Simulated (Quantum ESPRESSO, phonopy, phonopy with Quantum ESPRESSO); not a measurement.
# Grüneisen parameters and expansion of Be2C (Fm-3m), part 8 of 8

Aim: how the vibrations of Be2C shift with volume, and the expansion that follows.

Experimental results on record:
- heat capacity C_P per formula unit 43.3 J/mol/K near room temperature (given in “High-Throughput Prediction of Finite-Temperature Properties using the Quasi-Harmonic Approximation”, 2016, arXiv:1603.06924)

Quantum ESPRESSO 7.5; DFT PBE, scalar-relativistic, plane waves, SSSP efficiency pseudopotentials.

So far. Step 24 (Lattice dynamics at this volume, V/V0 0.97): The time given is that of the 2 pw.x runs on displaced cells behind this step. Step 25 (Ground state at this cell, V/V0 1.05): The run ends at a pressure of -9.06 GPa.

The database entry behind the starting cell differs from later determinations by our own check (0.1 to 0.3 % short, probably kX units), so it need not match the best structure at ambient conditions.

**26. Zone-centre response**

In a polar crystal the Born charges and ε∞ give the long-range dipole term that a finite supercell misses. They are those of this k-mesh and were not tested on a denser one; where the gap is small they converge slowly, and the LO modes with them.

Input file ph.in:

```
phonons
&INPUTPH
  prefix = 'x'
  outdir = './tmp'
  fildyn = 'x.dyn'
  tr2_ph = 1.0d-18
  epsil  = .true.
/
0.000000000 0.000000000 0.000000000
```

Input file scf.in:

```
&CONTROL
  calculation = 'scf'
  prefix      = 'x'
  outdir      = './tmp'
  pseudo_dir  = './pseudo'
  tprnfor     = .true.
  tstress     = .true.
/
&SYSTEM
  ibrav       = 0
  nat         = 3
  ntyp        = 2
  ecutwfc     = 60.0
  ecutrho     = 480.0
  occupations = 'fixed'
  nbnd        = 8
/
&ELECTRONS
  conv_thr         = 1.0d-12
  mixing_beta      = 0.7
  electron_maxstep = 100
/
ATOMIC_SPECIES
 Be      9.0122  Be.upf
 C      12.0110  C.upf
CELL_PARAMETERS angstrom
     0.000000000    2.201604111    2.201604111
     2.201604111    0.000000000    2.201604111
     2.201604111    2.201604111    0.000000000
ATOMIC_POSITIONS crystal
 Be     0.250000000   0.250000000   0.250000000
 Be     0.750000000   0.750000000   0.750000000
 C      0.000000000   0.000000000   0.000000000
K_POINTS automatic
 12 12 12 0 0 0
```

The run is started by

```console
$ OMP_NUM_THREADS=1 mpirun -n 8 ph.x -nk 8 -in ph.in > ph.out
```

The program printed:

```text
[banner, memory and clock lines left out]
Program PHONON v.7.5

     ./tmp/x.save/

     file C.upf: wavefunction(s)  2S 2P renormalized

     IMPORTANT: XC functional enforced from input :
     Exchange-correlation= PBE
                           (   1   4   3   4   0   0   0)
     Any further DFT definition will be discarded
     Please, verify this is what you really want

     G-vector sticks info

     Check: negative core charge=   -0.000002
     Reading collected, re-writing distributed wavefunctions in ./tmp/

     Number and degeneracy of irreps per q-point
[...]
freq (    1) =      -0.368155 [THz] =     -12.280343 [cm-1]
     freq (    2) =      -0.368155 [THz] =     -12.280343 [cm-1]
     freq (    3) =      -0.368155 [THz] =     -12.280343 [cm-1]
[...]
freq (    8) =      19.695930 [THz] =     656.985517 [cm-1]
     freq (    9) =      19.695930 [THz] =     656.985517 [cm-1]
 **************************************************************************

     Mode symmetry, O_h (m-3m)  point group:

     freq (   1-   3) =        -12.3  [cm-1]   --> T_1u G_15  G_4- I
     freq (   4-   6) =        579.1  [cm-1]   --> T_1u G_15  G_4- I
     freq (   7-   9) =        657.0  [cm-1]   --> T_2g G_25' G_5+ R
```

Run time: 77 s. Hardware: 8 MPI ranks of Arm Neoverse V1, shared host; 10 min of CPU time.

ε∞:

```
7.12 0.00 0.00
0.00 7.12 0.00
0.00 0.00 7.12
```

The Born charges sum to zero within 6.3e-4 e; the rest is removed before use. Acoustic frequencies in this log differ from zero by the error of the sum rule, which ph.x does not impose.

**27. Forces on a displaced cell**

One atom (for the harmonic constants) or a pair of atoms (for the cubic ones) is moved by a few hundredths of an ångström; the forces on all atoms give a column of force constants. The threshold is tight because the forces are small.

System of this step: Be2C. The structure is monoclinic, space group Cm (No. 8). Conventional cell: a = 10.786 Å, b = 6.227 Å, c = 6.227 Å, α = 90.00°, β = 125.26°, γ = 90.00°. Nearest to Be lie 4 C at 1.89 to 1.92 Å. Be has 4 C at 1.91 Å nearest. Nearest to Be lie 4 C at 1.91 Å. Farther neighbours are not listed.

Input file disp-00001.in:

```
&CONTROL
  calculation = 'scf'
  prefix      = 'x'
  outdir      = './tmp'
  pseudo_dir  = './pseudo'
  tprnfor     = .true.
  disk_io     = 'none'
/
&SYSTEM
  ibrav       = 0
  nat         = 24
  ntyp        = 2
  ecutwfc     = 60.0
  ecutrho     = 480.0
  occupations = 'fixed'
  nbnd        = 50
/
&ELECTRONS
  conv_thr         = 1.0d-11
  mixing_beta      = 0.7
  electron_maxstep = 100
/
ATOMIC_SPECIES
 Be      9.0122  Be.upf
 C      12.0110  C.upf
CELL_PARAMETERS angstrom
     0.000000000    4.403208223    4.403208223
     4.403208223    0.000000000    4.403208223
     4.403208223    4.403208223    0.000000000
ATOMIC_POSITIONS crystal
 Be     0.128211780   0.125000000   0.125000000
 Be     0.625000000   0.125000000   0.125000000
 Be     0.125000000   0.625000000   0.125000000
 Be     0.625000000   0.625000000   0.125000000
 Be     0.125000000   0.125000000   0.625000000
 Be     0.625000000   0.125000000   0.625000000
 Be     0.125000000   0.625000000   0.625000000
 Be     0.625000000   0.625000000   0.625000000
 Be     0.375000000   0.375000000   0.375000000
 Be     0.875000000   0.375000000   0.375000000
 Be     0.375000000   0.875000000   0.375000000
 Be     0.875000000   0.875000000   0.375000000
 Be     0.375000000   0.375000000   0.875000000
 Be     0.875000000   0.375000000   0.875000000
 Be     0.375000000   0.875000000   0.875000000
 Be     0.875000000   0.875000000   0.875000000
 C      0.000000000   0.000000000   0.000000000
 C      0.500000000   0.000000000   0.000000000
 C      0.000000000   0.500000000   0.000000000
 C      0.500000000   0.500000000   0.000000000
 C      0.000000000   0.000000000   0.500000000
 C      0.500000000   0.000000000   0.500000000
 C      0.000000000   0.500000000   0.500000000
 C      0.500000000   0.500000000   0.500000000
K_POINTS automatic
 4 4 4 0 0 0
```

The run is started by

```console
$ OMP_NUM_THREADS=1 mpirun -n 4 pw.x -nk 4 -in disp-00001.in > disp-00001.out
```

The program printed:

```text
[banner, memory and clock lines left out]
Program PWSCF v.7.5

     file C.upf: wavefunction(s)  2S 2P renormalized
     Message from routine setup:
     using ibrav=0 with symmetry is DISCOURAGED, use correct ibrav instead

     G-vector sticks info

     bravais-lattice index     =            0
     lattice parameter (alat)  =      11.7675  a.u.
     unit-cell volume          =    1152.2170 (a.u.)^3
     number of atoms/cell      =           24
     number of atomic types    =            2
[...]
atom    1 type  1   force =     0.00015233   -0.00629840   -0.00629840
     atom    2 type  1   force =    -0.00000142    0.00101586    0.00101586
     atom    3 type  1   force =     0.00053195   -0.00045792    0.00047952
[...]
atom   23 type  2   force =    -0.00001142   -0.00002087   -0.00002087
     atom   24 type  2   force =     0.00001252   -0.00002133   -0.00002133

     Total force =     0.010270     Total SCF correction =     0.000002
     Message from routine punch:
     Nothing written, as per user request (disk_io='none')
[key lines of the parts left out:]
!    total energy              =    -599.88825850 Ry
convergence has been achieved in  14 iterations
```

Wall time 2.5 min (4 MPI ranks).

**28. Phonons, V/V0 1.05**

This step: DFT PBE, scalar-relativistic, plane waves, SSSP efficiency pseudopotentials (phonopy with Quantum ESPRESSO 4.10.0 / 7.5).

The job ended after 2.5 min (8 threads).

No mode is imaginary beyond numerical noise along the path. The highest zone-centre mode (no LO–TO term) moved by -5.7 % for a volume change of +5.0 %.

The time given is that of the 2 pw.x runs on displaced cells behind this step.

**29. How the modes move with volume**

This step: DFT PBE, scalar-relativistic, plane waves, SSSP efficiency pseudopotentials (phonopy 4.10.0).

This step gave:

| Property | Result |
| --- | --- |
| share of modes with a negative Grüneisen parameter | 0 |

Mean Grüneisen, by row:

```tsv
T (K)	heat-capacity-weighted mean	root mean square
50	0.979	1.021
100	1.231	1.297
200	1.291	1.34
300	1.291	1.334
500	1.285	1.326
800	1.282	1.321
```

The mean mode Grueneisen parameter by wavenumber:

```tsv
wavenumber (cm⁻¹)	mean mode Grueneisen parameter
16	-
48	-
80	0.859
112	0.915
144	0.994
175	0.858
207	1.04
239	0.897
271	0.97
303	1.14
335	1.07
367	1.37
398	1.58
430	1.26
462	1.28
494	1.24
526	1.23
558	1.16
590	1.16
622	1.34
654	1.47
685	1.53
717	1.37
749	1.2
781	1.11
813	1.04
845	0.997
877	0.983
909	0.985
940	0.918
```

Volume series, by row:

```tsv
V/V0	V (Å³/atom)	pressure (GPa)	E - E0 (meV/atom)	gap (eV)	zero-point energy (meV/atom)	lowest on the path (cm⁻¹)	highest at Gamma without the LO-TO term (cm⁻¹)
0.97	6.572	6.504	4.177	1.178	118.4	0.1	723.1
0.985	6.674	3.141	1.059	1.171	116.1	0.1	709.8
1	6.775	0	0	1.165	114	0.1	697.1
1.015	6.877	-2.935	0.869	1.158	111.8	0.1	684.7
1.03	6.979	-5.678	3.538	1.152	109.7	0.1	672.6
1.05	7.114	-9.06	9.697	1.143	106.9	0.1	657.1
```

The optical frequency at Gamma without the LO-TO term by V/V0:

```tsv
V/V0	mode 4 (cm⁻¹)	mode 7 (cm⁻¹)
0.9700	672	723
0.9850	654	710
1.0000	636	697
1.0150	619	685
1.0300	602	673
1.0500	579	657
```

Grüneisen at points, by row:

```tsv
point	branch	frequency (cm⁻¹)	mode Grüneisen parameter
Γ	4	636.2	1.84
Γ	6	697.1	1.2
Γ	9	926.8	1.07
X	1	399.3	1.87
X	3	416.4	1.73
X	4	604.3	0.86
X	6	725.3	1.62
X	8	771.1	1.11
X	9	955.8	0.81
U	1	400.3	1.95
U	2	437.3	1.77
U	3	497.6	1.26
U	4	569.8	0.77
U	5	671.7	1.11
U	6	718.6	1.65
U	7	726.3	1.24
U	8	735.1	1.24
U	9	897.8	0.9
K	1	400.3	1.95
K	2	437.3	1.77
K	3	497.6	1.26
K	4	569.8	0.77
K	5	671.7	1.11
K	6	718.6	1.65
K	7	726.3	1.24
K	8	735.1	1.24
K	9	897.8	0.9
L	1	419.1	0.6
L	3	602	1.29
L	5	623.4	1.58
L	6	664.3	1.87
L	8	789.5	0.95
L	9	798.3	0.83
W	1	372.1	2.21
W	2	446	1.49
W	3	574.7	1.12
W	5	620.7	1.11
W	6	697.7	1.42
W	8	827.8	1.17
W	9	858.7	0.92
```

**30. Quasi-harmonic fit by phonopy**

This step gave:

```yaml
volume_expansion_coefficient_at_300_k: 22.21 1e-6/K
isothermal_bulk_modulus_at_300_k: 190.9 GPa
c_p_at_300_k: 13.41 J/mol-atom/K
grueneisen_parameter_at_300_k: 1.326
```

Energy (each curve on its own zero) against volume; values in meV/atom:

```tsv
volume (Å³/atom)	static	F at 0 K	F at 300 K	F at 1300 K
6.572	4.18	9.74	10.5	21.4
6.674	1.06	4.38	4.83	11.5
6.775	0	1.13	1.31	3.74
6.877	0.87	-0.15	-0.25	-2.1
6.979	3.54	0.42	0.01	-6.15
7.114	9.7	3.82	2.99	-9.02
```

Phonopy-qha, vinet fit of F(V) at each temperature; no electronic free energy. Qha vinet, by row:

```tsv
T (K)	fitted volume (Å³/atom)	alpha_V (1e-6/K)	B_T (GPa)	C_P (J/mol-atom/K)	Grueneisen
100	6.896	1.9	194.1	1.114	1.385
150	6.897	6.35	193.7	3.812	1.338
200	6.9	12.08	193	7.287	1.33
250	6.905	17.56	192.1	10.61	1.327
300	6.912	22.21	190.9	13.41	1.326
350	6.921	25.98	189.5	15.65	1.326
400	6.93	29.02	188.1	17.43	1.327
450	6.941	31.5	186.6	18.84	1.328
500	6.952	33.54	185	19.97	1.33
550	6.964	35.28	183.3	20.88	1.332
600	6.977	36.77	181.6	21.64	1.335
650	6.99	38.1	179.8	22.27	1.338
700	7.003	39.29	178	22.8	1.342
750	7.017	40.4	176.2	23.27	1.346
800	7.032	41.43	174.3	23.67	1.35
```

Table of volume expansion coefficient, phonopy-qha, Vinet by temperature:

temperature (K), volume expansion coefficient, phonopy-qha, Vinet (1e-6/K) and a bar:
```
       75        0.7 
      100        1.9 #
      125        3.8 ##
      150        6.3 ####
      175        9.2 ######
      200       12.1 ########
      225       14.9 ##########
      250       17.6 ############
      275       20.0 ##############
      300       22.2 ################
      325       24.2 #################
      350       26.0 ##################
      375       27.6 ####################
      400       29.0 #####################
      425       30.3 ######################
      475       32.6 #######################
      500       33.5 ########################
      525       34.4 #########################
      550       35.3 #########################
      575       36.0 ##########################
      600       36.8 ##########################
      625       37.5 ###########################
      650       38.1 ###########################
      675       38.7 ############################
      700       39.3 ############################
      725       39.9 ############################
      750       40.4 #############################
      775       40.9 #############################
      800       41.4 ##############################
      825       41.9 ##############################
```

The fit gives a volume expansion of 22.2 × 10⁻⁶/K at 300 K.

**31. Outcome**

| Property | Result |
| --- | --- |
| volume expansion coefficient at 300 K | 22.21 1e-6/K |
| isothermal bulk modulus at 300 K | 190.9 GPa |
| C_P at 300 K | 13.41 J/mol-atom/K |
| Grüneisen parameter at 300 K | 1.326 |
| mean mode Grüneisen parameter at 300 K | 1.29 |

What this shows: Near room temperature Be2C expands by 22.2 × 10⁻⁶/K in volume by PBE, with C_P = 13.4 J/(mol K) per mole of atoms and B_T = 191 GPa. The q-mesh is coarse, and the expansion can converge slowly with it. The table stops at 825 K because beyond it the fitted volume comes within 1 % of the largest computed cell, where the fit loses its support. C_P at room temperature is 54 % of the classical 3R an atom, so the stiffest modes are still partly frozen out. A measured heat capacity per formula unit near room temperature is 43.3 J/mol/K (arXiv:1603.06924); the calculated 40.2 J/mol/K differs by -7 %. The heat-capacity-weighted Grüneisen parameter goes from 0.979 at 50 K to 1.28 at 800 K. Weighting γ by the density of states and each mode's heat capacity at 300 K, modes below 320 cm⁻¹ give about 4 % of the sum of γC that drives the expansion, those up to 650 cm⁻¹ 62 % and the rest 34 %. Among the labelled points γ is largest for branch 1 at W (372 cm⁻¹, 2.2) and smallest for branch 1 at L (419 cm⁻¹, 0.6). The SSSP set mixes pseudopotentials of several kinds, and these results were not checked against a second set. The supercell is small: only its own wavevectors are exact, and branches between them are interpolated and can be misplaced.

[Logs are printed without paths, hosts, clocks, repeated set-up lines and the standing remarks that a program may print on its own settings, such as how far it seeks lower states.]

[Hosts, paths, dates, database ids (printed as entryN), source tags and the programs' standing remarks are cut or masked in the printed files.]

[A step with changed settings may run another functional than the one named; its input shows which.]

[Of the runs on displaced cells, only some may be shown.]
